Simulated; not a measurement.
# N_i (6-fold void) (+1) in a 72-atom cell of GaN (P6_3mc), part 2 of 2

One charge state (+1) of a self-interstitial in GaN (P6_3mc), run in a cell of 72 host atoms with 1 N put in.

Plane-wave PAW DFT, r2SCAN and PBEsol; relaxation and single points of a defect supercell at fixed charge in a uniform background.

So far. Step 2 (Geometry, r2SCAN): Among the atoms that came to bonding distance: N68–N73 1.27 Å (from 1.87).

### 3. Levels and charges at this geometry

Level of this step: plane-wave PAW DFT, r2SCAN; single point of a charged defect supercell on the structure relaxed with r2SCAN; PAW set soft_1.

The relaxed structure is kept and the sampling changed to a 2×2×2 shifted mesh. This run also reports how far each state near the gap is spread, and the spin density at the nuclei.

The sampling is now a 2×2×2 shifted mesh.

qp1_M2.point/input.yaml reads:

```yaml
crystal:
  checkpoint: "../qp1_M2.relax.run"
  host: checkpoint
total_charge: 1
basis:
  ecutwfc: 500
  xc_grid: 2
hamiltonian:
  xc: r2scan
  pseudopotentials: { kind: paw, paw: { folder: soft_1 } }
kpoints:
  mp_grid: { grid: [2, 2, 2], shift: [0.5, 0.5, 0.5] }
magnetization:
  spin_polarized: true
  initial_magnetization: 2
  spin_locking: { lock_magnetization: hard }
scf:
  occupations: { method: fermi_dirac, width: 0.01 }
  max_iter: 60
output:
  forces: true
  eigenvalues: true
  charged_corrections:
    epsilon: [5.83, 5.83, 6.02]
    static_epsilon: [10.1, 10.1, 11.19]
    defect_position: [0.72109, 0.775513, 0.34375]
  eigenstates: { localisation: true }
  populations: true
  efg: {}
checkpoint:
  read: "../qp1_M2.relax.run"
  write: "../qp1_M2.point.run"
  compress: false
  write_wavefunctions: false
  write_every: 100000
```

Launch:

```bash
$ dft run input.yaml --threads 6 --pin off --max-ram 37683MiB --backend cuda --events-out ev --progress --plain --runs-dir out
```

Numbers of over 12 decimals in the logs are rounded to 6 here.

Log:

```text
[...]
crystal.checkpoint: the structure is that of <dir>, a `relax` run, at its step 10: its result, under r2scan at a charge of 1 e; 73 atoms read, 0 with a starting moment; crystal.structure_sha256 for this input is
[...]
concurrent solve slots: 4 of 6 are kept, ahead of what memory takes: no pass of the eigensolver takes more rounds on 4
[...]
GPU FFT provider: cuFFT
GPU libraries: cuBLAS 13.8.2, cuFFT 12.4.0, cuSOLVER 12.3.4
Crystal: 73 atoms, lattice volume = 818.845 Å³
Basis set: ecut = 500 eV, 20899 PW (Γ), exchange–correlation on 144×144×160 points (8 copies of the dense FFT grid, shifted against one another)
Bands: 400, of which v1, the nominal top of the filled ones, is band 326 counted from 1 (325 counted from 0)
Symmetry: 1 space group operations
[...]
k-points: 4 of 8 (time reversal used)
[...]
Stability of the state it starts from, as read at its close in the collinear treatment: not read, because the mixer in use, unlike msr1, does not test its closes by its own steps (another_mixer); its run was given moments
Starting moments: Σ|m| = 2 μB on 73 of 73 sites; this step starts from the density that it was given
[...]
GPU buffer pool allocated for 414720 grid points (all kernels)
[...]
SCF iter  10: F=-150741.336673 eV  HF=-150741.336673 eV  |F-HF|=1.28e-8  |Δ(HF+E_count)|=   5.34e-8  Δρ=1.35e-6 (↑1.32e-6 ↓1.35e-6)  dr2=2.78e-8  dr2_τ=2.48e-10  dr2_m=5.14e-10  M=2.000 μB ∫|m|=2.140 μB  ethr=1.53e-11  ⟨swp⟩=3.0  Hψ=8434  notcnv=0
SCF 1 converged in 10 iterations: F = -150741.336673 eV  dr2 = 2.78e-8
[...]
this state was not tested for a lower state beside it, because the mixer in use, unlike msr1, does not test its closes by its own steps (another_mixer; see scf.mixing.algorithm and scf.lower_state_search)
SCF converged after 10 iterations
Magnetization: 2.0000 μB (327.0000 up, 325.0000 down)
Absolute magnetization: 2.1415 μB (∫|ρ↑−ρ↓|, with the PAW one-centre terms)
[...]
Per-site moments (μB) at R_I (Å): [(-9.848883032953704e-5, 0.799817), (-3.92505617574219e-5, 0.797392), (-0.000209522, 0.799090), [... 70 left out ...]
Free energy (F): -150741.336673 eV
[...]
Internal energy: -150741.336673 eV  (E = F + TS)
E sigma→0 (E₀):  -150741.336673 eV
Fermi energy:    10.644949 (↑ 11.335783, ↓ 10.439415) eV
[...]
--- Forces (eV/Å), atoms counted from 1 ---
  atom   1  Ga    -0.02001697     0.02325494    -0.00201898
  atom   2  Ga     0.01477699     0.00394421     0.00001804
  [... 30 atoms left out ...]
  atom  33  Ga    -0.03111541     0.01138204     0.00032515
  [... 1 atom left out ...]
  atom  35  N      0.01553375    -0.00407669     0.00150343
  [... 5 atoms left out ...]
  atom  41  Ga    -0.03169105    -0.03994727    -0.00170577
  [... 1 atom left out ...]
  atom  43  N      0.01243761     0.01343879     0.01830484
  [... 7 atoms left out ...]
  atom  51  N      0.00111422    -0.01673120    -0.01116289
  [... 13 atoms left out ...]
  atom  65  Ga     0.04193318    -0.02057056    -0.01313054
  atom  66  Ga    -0.00437419    -0.00139436     0.01547785
  atom  67  N      0.00405760    -0.00878252    -0.00707898
  atom  68  N      0.03450667    -0.13559645     0.13789137
  [... 4 atoms left out ...]
  atom  73  N     -0.04744580     0.13496432    -0.13760000
  max |Σ_I F_I| component: 5.62e-3 eV/Å
--- PAW observables at the nuclei: V_zz in 10²¹ V/m², potentials from the cell's mean, atoms counted from 1 ---
  [... 64 lines on atoms farther from the defect left out ...]
  atom  33  Ga V_zz =    -0.746099   η = 0.7635   by run symmetry: allowed
            electrostatic potential = -4135.353246 V   contact ρ = 191344.331596 e/Å³   contact ρ_s (e/Å³): all electrons -0.059432, valence -0.058071
  [... 2 lines on atoms farther from the defect left out ...]
  atom  35  N  V_zz =    -0.217895   η = 0.5170   by run symmetry: allowed
[...]
atom  41  Ga V_zz =   +11.347059   η = 0.1586   by run symmetry: allowed
[...]
atom  43  N  V_zz =    +0.996288   η = 0.7970   by run symmetry: allowed
[...]
atom  51  N  V_zz =    +0.854526   η = 0.2993   by run symmetry: allowed
[...]
atom  65  Ga V_zz =   +11.188385   η = 0.1555   by run symmetry: allowed
[...]
atom  66  Ga V_zz =    +1.073377   η = 0.8266   by run symmetry: allowed
[...]
atom  67  N  V_zz =    +1.015168   η = 0.7748   by run symmetry: allowed
[...]
atom  68  N  V_zz =    +1.947997   η = 0.0318   by run symmetry: allowed
[...]
atom  73  N  V_zz =    +1.917629   η = 0.2260   by run symmetry: allowed
[...]
F Makov-Payne    = n/a  (the rows are of the electrons' constant alone; dft place-levels tells what screens the charge)
[...]
--- Band table (eV; the first three rows and the last of 8) ---
[...]
[... further k-points left out ...]
--- Löwdin populations: 73 sites ---
  site symbol       q [e]    m [muB]
     0     Ga     12.1300    -0.0007
     1     Ga     12.1408    -0.0002
  [... 30 atoms left out ...]
    32     Ga     12.1243    -0.0024
  [... 1 atom left out ...]
    34      N      5.8110    -0.0006
  [... 5 atoms left out ...]
    40     Ga     12.1258     0.0083
  [... 1 atom left out ...]
    42      N      5.8133     0.0364
  [... 7 atoms left out ...]
    50      N      5.8079    -0.0049
  [... 13 atoms left out ...]
    64     Ga     12.1261     0.0089
    65     Ga     12.1310    -0.0015
    66      N      5.8134     0.0367
    67      N      5.2534     0.8358
  [... 4 atoms left out ...]
    72      N      5.2649     0.8162
  spilling = 0.001773 (of n_electrons = 652.000000)
```

Wall time 21 s (1 × NVIDIA H100 80GB HBM3 with 6 threads of AMD EPYC 7R13 (Zen 3), shared host); peak memory 2.8 GiB; 99 s of CPU time.

Under r2SCAN at a 2×2×2 shifted mesh the largest force component on this structure is 0.14 eV/Å, so it isn't at rest in these settings.

From eigenstates.tsv, first k-point; energies on the run's zero. The participation number counts the atoms that a state is spread over, of 73; bands count from 0.

```csv
spin,band,energy (eV),occupation,participation,largest share on,share
down,319,8.873,1.00,42.5,N8,0.05
down,320,8.936,1.00,41.2,N48,0.05
down,321,8.979,1.00,45.8,N64,0.04
down,322,9.001,1.00,40.5,N63,0.04
down,323,9.217,1.00,44.8,N15,0.04
down,324,9.258,1.00,43.6,N16,0.04
down,325,11.588,0.00,4.1,N68,0.40
down,326,11.703,0.00,4.2,N73,0.39
down,327,13.442,0.00,68.2,N12,0.02
down,328,14.152,0.00,50.0,Ga41,0.05
down,329,14.219,0.00,57.2,Ga65,0.04
up,321,8.954,1.00,44.3,N64,0.05
up,322,8.990,1.00,40.1,N63,0.04
up,323,9.197,1.00,44.9,N15,0.04
up,324,9.244,1.00,42.8,N16,0.04
up,325,9.697,1.00,5.4,N68,0.32
up,326,9.859,1.00,5.6,N73,0.31
up,327,13.420,0.00,68.0,N12,0.02
up,328,14.128,0.00,49.8,Ga41,0.05
up,329,14.197,0.00,57.3,Ga65,0.04
up,330,14.364,0.00,59.2,Ga65,0.04
up,331,14.528,0.00,65.1,Ga49,0.03
```

Under r2SCAN at the first k-point of a 2×2×2 shifted mesh, the highest filled state is spin up, spread over 6 of 73 atoms, and the lowest empty one, 1.73 eV above it, is spin down, spread over 4 of 73 atoms.

Valence electrons by atom (Löwdin), nearest atoms first, with the excess over far atoms of the same element, which can also hold differences between inequivalent host sites (the log counts sites from 0):

```csv
atom,distance from the centre (Å),electrons,excess
N73,1.28,5.265,-0.549
Ga66,1.85,12.131,-0.005
N43,1.96,5.813,0.000
N67,1.96,5.813,0.000
Ga41,1.98,12.126,-0.010
Ga65,1.98,12.126,-0.010
N68,2.43,5.253,-0.560
N51,2.92,5.808,-0.006
```

The largest moments in the atoms' spheres: N68 0.37, N73 0.36, N60 0.03, N52 0.03, N36 0.03, N4 0.03 μB.

Isotropic hyperfine couplings from the contact spin densities (Fermi contact term with core polarisation, no dipolar part), the largest:

```csv
atom,isotope,distance from the centre (Å),contact spin density (e/Å³),A (MHz)
Ga49,69Ga,3.16,0.736,58.7
Ga65,69Ga,1.98,0.713,56.8
Ga41,69Ga,1.98,0.709,56.5
Ga70,69Ga,4.01,0.659,52.5
N73,14N,1.28,0.804,19.2
N68,14N,2.43,0.793,19.0
Ga9,69Ga,4.32,0.194,15.5
Ga57,69Ga,4.32,0.183,14.6
Ga66,69Ga,1.85,-0.118,-9.4
Ga33,69Ga,2.94,-0.0594,-4.7
```

### 4. Single point, PBEsol

PBEsol on the same structure is run to see how far the result rests on the functional, though not on the errors that semilocal functionals share. This run also reports how far each state near the gap is spread, and the spin density at the nuclei.

qp1_M2.pbesol/input.yaml, as its differences from qp1_M2.point/input.yaml of step 3:

```diff
@@ -5,7 +5,7 @@
 basis:
-  ecutwfc: 500
+  ecutwfc: 420
   xc_grid: 2
 hamiltonian:
-  xc: r2scan
-  pseudopotentials: { kind: paw, paw: { folder: soft_1 } }
+  xc: pbesol
+  pseudopotentials: { kind: paw, paw: { folder: soft_1 }, xc_functional: pbe }
 kpoints:
@@ -30,4 +30,3 @@
 checkpoint:
-  read: "../qp1_M2.relax.run"
-  write: "../qp1_M2.point.run"
+  write: "../qp1_M2.pbesol.run"
   compress: false
```

Log:

```text
[...]
GPU FFT provider: cuFFT
GPU libraries: cuBLAS 13.8.2, cuFFT 12.4.0, cuSOLVER 12.3.4
Crystal: 73 atoms, lattice volume = 818.845 Å³
Basis set: ecut = 420 eV, 15995 PW (Γ), exchange–correlation on 128×128×144 points (8 copies of the dense FFT grid, shifted against one another)
Bands: 400, of which v1, the nominal top of the filled ones, is band 326 counted from 1 (325 counted from 0)
Symmetry: 1 space group operations
[...]
k-points: 4 of 8 (time reversal used)
[...]
Starting moments: Σ|m| = 2 μB on 2 of 73 sites
[...]
GPU buffer pool allocated for 294912 grid points (all kernels)
GPU transforms: local potential and band sums: pruned to the plane-wave sphere, on 64×64×72
[...]
atom  68  N  V_zz =    +1.703231   η = 0.8459   by run symmetry: allowed
[...]
atom  73  N  V_zz =    -1.783741   η = 0.8659   by run symmetry: allowed
[...]
--- Band table (eV; the first three rows and the last of 8) ---
[...]
[... further k-points left out ...]
--- Löwdin populations: 73 sites ---
  site symbol       q [e]    m [muB]
     0     Ga     12.2078    -0.0002
     1     Ga     12.2180    -0.0001
  [... 30 atoms left out ...]
    32     Ga     12.2023    -0.0018
  [... 1 atom left out ...]
    34      N      5.7368    -0.0003
  [... 5 atoms left out ...]
    40     Ga     12.2028     0.0164
  [... 1 atom left out ...]
    42      N      5.7384     0.0397
  [... 7 atoms left out ...]
    50      N      5.7339    -0.0035
  [... 13 atoms left out ...]
    64     Ga     12.2030     0.0169
    65     Ga     12.2102     0.0014
    66      N      5.7383     0.0402
    67      N      5.2247     0.7875
  [... 4 atoms left out ...]
    72      N      5.2344     0.7680
  spilling = 0.001580 (of n_electrons = 652.000000)
[key lines of the parts left out:]
SCF converged after 12 iterations
Magnetization: 2.0000 μB (327.0000 up, 325.0000 down)
Free energy (F): -148807.682280 eV
Fermi energy:    10.629355 (↑ 11.349828, ↓ 10.312832) eV
```

The job ended after 16 s (1 × NVIDIA H100 80GB HBM3 with 6 threads; peak memory 2.4 GiB).

Under PBEsol at a 2×2×2 shifted mesh the largest force component on this structure is 0.14 eV/Å, so it isn't at rest in these settings.

Under PBEsol at the first k-point of a 2×2×2 shifted mesh, the highest filled state is spin up, spread over 5 of 73 atoms, and the lowest empty one, 0.99 eV above it, is spin down, spread over 4 of 73 atoms.

The largest moments in the atoms' spheres: N68 0.33, N73 0.33, N60 0.04, N52 0.03, N36 0.03, N4 0.03 μB.

Contact couplings A = (2/3) μ0 ge μB gN μN ρs / (2S h), for each element's most abundant magnetic isotope:

```csv
atom,isotope,distance from the centre (Å),contact spin density (e/Å³),A (MHz)
Ga49,69Ga,3.16,0.814,64.9
Ga65,69Ga,1.98,0.791,63.0
Ga41,69Ga,1.98,0.786,62.6
Ga70,69Ga,4.01,0.737,58.8
Ga9,69Ga,4.32,0.242,19.3
```

From the caveats of place-levels on the r2SCAN run of this state at a 2×2×2 shifted mesh, each cut to its opening words:

- charge +1 (2 μB): flagged: stability check not made

### 5. What came out

- charge: +1
- total moment: 2.00 μB, locked in the input
- energy gained in the first finished relaxation of this state as set up: 7.65 eV, from the start as set up
- largest displacement from the places given at the start (r2SCAN): 1.28 Å
- neighbours of N73 (r2SCAN): N 1.27, Ga 1.93, Ga 1.94, Ga 2.64, Ga 2.74, N 2.83, N 2.83, N 2.85, N 2.86, Ga 2.87 Å
- correction by place-levels, image charge and alignment (r2SCAN): 0.32 eV
- highest filled state at the first k-point (r2SCAN, 2×2×2 shifted mesh): spin up, spread over 6 of 73 atoms
- lowest empty state at the first k-point (r2SCAN, 2×2×2 shifted mesh): 1.73 eV above it, spin down, spread over 4 of 73 atoms
- largest contact hyperfine coupling (r2SCAN, 2×2×2 shifted mesh): 59 MHz (69Ga, Ga49)
- highest filled state at the first k-point (PBEsol, 2×2×2 shifted mesh): spin up, spread over 5 of 73 atoms
- lowest empty state at the first k-point (PBEsol, 2×2×2 shifted mesh): 0.99 eV above it, spin down, spread over 4 of 73 atoms
- largest contact hyperfine coupling (PBEsol, 2×2×2 shifted mesh): 65 MHz (69Ga, Ga49)

At charge +1 the cell relaxes by 7.65 eV from its start (a figure that depends in part on that start) in its first finished relaxation; after the last one (r2SCAN) atoms stand up to 1.28 Å from the places given at the start; at the first k-point (r2SCAN, 2×2×2 shifted mesh) the highest filled state is spread over 6 of 73 atoms and the lowest empty one lies 1.73 eV above it. place-levels (r2SCAN) holds charge +1 at 2 μB (lowest) and 0 μB (0.81 eV over the lowest), and puts (+1/0) at 1.50 eV above the valence top, with a gap of 2.35 eV. The energy fell by 7.653 eV from the randomly displaced start; against the sites as typed, N73 ends farthest off, by 1.28 Å, once the mean shift is taken out. N73 ends 1.28 Å from where it was put, so the defect's name tells the start alone. Under r2SCAN at a 2×2×2 shifted mesh the largest force component on this structure is 0.14 eV/Å, so it isn't at rest in these settings. Against a neutral run at the same places, place-levels reads the difference in charge as narrow (0.59 Å where it is widest against the cell, wide from 1.43 Å); the carrier so read can be that of either run. What this leaves open (r2SCAN results): r2SCAN makes the gap too small and tends to spread out bound carriers; force components of up to 0.14 eV/Å remain in a run at the final settings.

[Logs are printed without paths, hosts, clocks, repeated set-up lines and the standing remarks that a program may print on its own settings, such as how far it seeks lower states.]

[Hosts, paths, dates, database ids (printed as entryN), source tags and the programs' standing remarks are cut or masked in the printed files.]

[A defect's name tells the site on which it was built; relaxed atoms can leave that site.]

[For some hosts the program warned that the k-mesh of the response run may be too coarse for force constants and the static dielectric constant; such warnings are not shown here.]
